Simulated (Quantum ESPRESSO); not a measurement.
Records of electronic-structure calculations.

**FePt3 (Isoferroplatinum): energy against a fixed spin moment**

It takes space group Pm-3m (No. 221, cubic). The conventional cell has a = 3.864 Å, b = 3.864 Å, c = 3.864 Å, α = 90.00°, β = 90.00°, γ = 90.00°. Fe has 12 Pt at 2.73 Å nearest. Pt has 4 Fe at 2.73 Å and 8 Pt at 2.73 Å nearest. Farther neighbours are not listed.

```xyz
4
Lattice="3.8640 0.0000 0.0000 0.0000 3.8640 0.0000 0.0000 0.0000 3.8640" Properties=species:S:1:pos:R:3 pbc="T T T"
Fe    0.0000    0.0000    0.0000
Pt    0.0000    1.9320    1.9320
Pt    1.9320    0.0000    1.9320
Pt    1.9320    1.9320    0.0000
```

* method: PBEsol; plane waves with GBRV 1.5 PBEsol potentials, no spin-orbit coupling (and 1 further level or step)
* program: Quantum ESPRESSO 7.5
* settings of one run: GBRV 1.5 PBEsol, potential files Pt: pt_pbesol_v1.4.uspp.F.UPF, Fe: fe_pbesol_v1.5.uspp.F.UPF, cutoff 544.23 eV, 8×8×8 k-mesh, 43 bands, fermi-dirac occupations, smearing width 0.1 eV, collinear spin, SCF threshold 8.00e-9, starting moments 2.8 0 0 0 μB
* cost: 10 runs, 12 min in all on 2 MPI ranks of Arm Neoverse V1, shared host (the runs of this entry)
* notes: The run is spin-polarised, with a total moment of 4.19 μB a cell (absolute 4.37). The cell holds one seeded atom, so opposed orders, which may lie lower, cannot form in it.
* moment of the free run: 4.19 μB a cell
* energy at zero total moment: 1023 meV a cell over the lowest
* ΔE/ΔM² from the lowest point to 4.95 and to 3.54 μB: 112 and 101 meV/μB²

At zero total moment the site moments vanish, so the 1023 meV a cell is the energy of forming them. The points show one minimum alone.

[Logs and program files are shortened in this print: banners, set-up blocks, solver, clock and traceback lines can be left out without a mark of their own.]

[Logs are printed without paths, hosts, clocks, repeated set-up lines and the standing remarks that a program may print on its own settings, such as how far it seeks lower states.]

[Hosts, paths, dates, database ids (printed as entryN), source tags and the programs' standing remarks are cut or masked in the printed files.]

[Where a cell is said to come from a database of computed structures, the database is the Materials Project.]
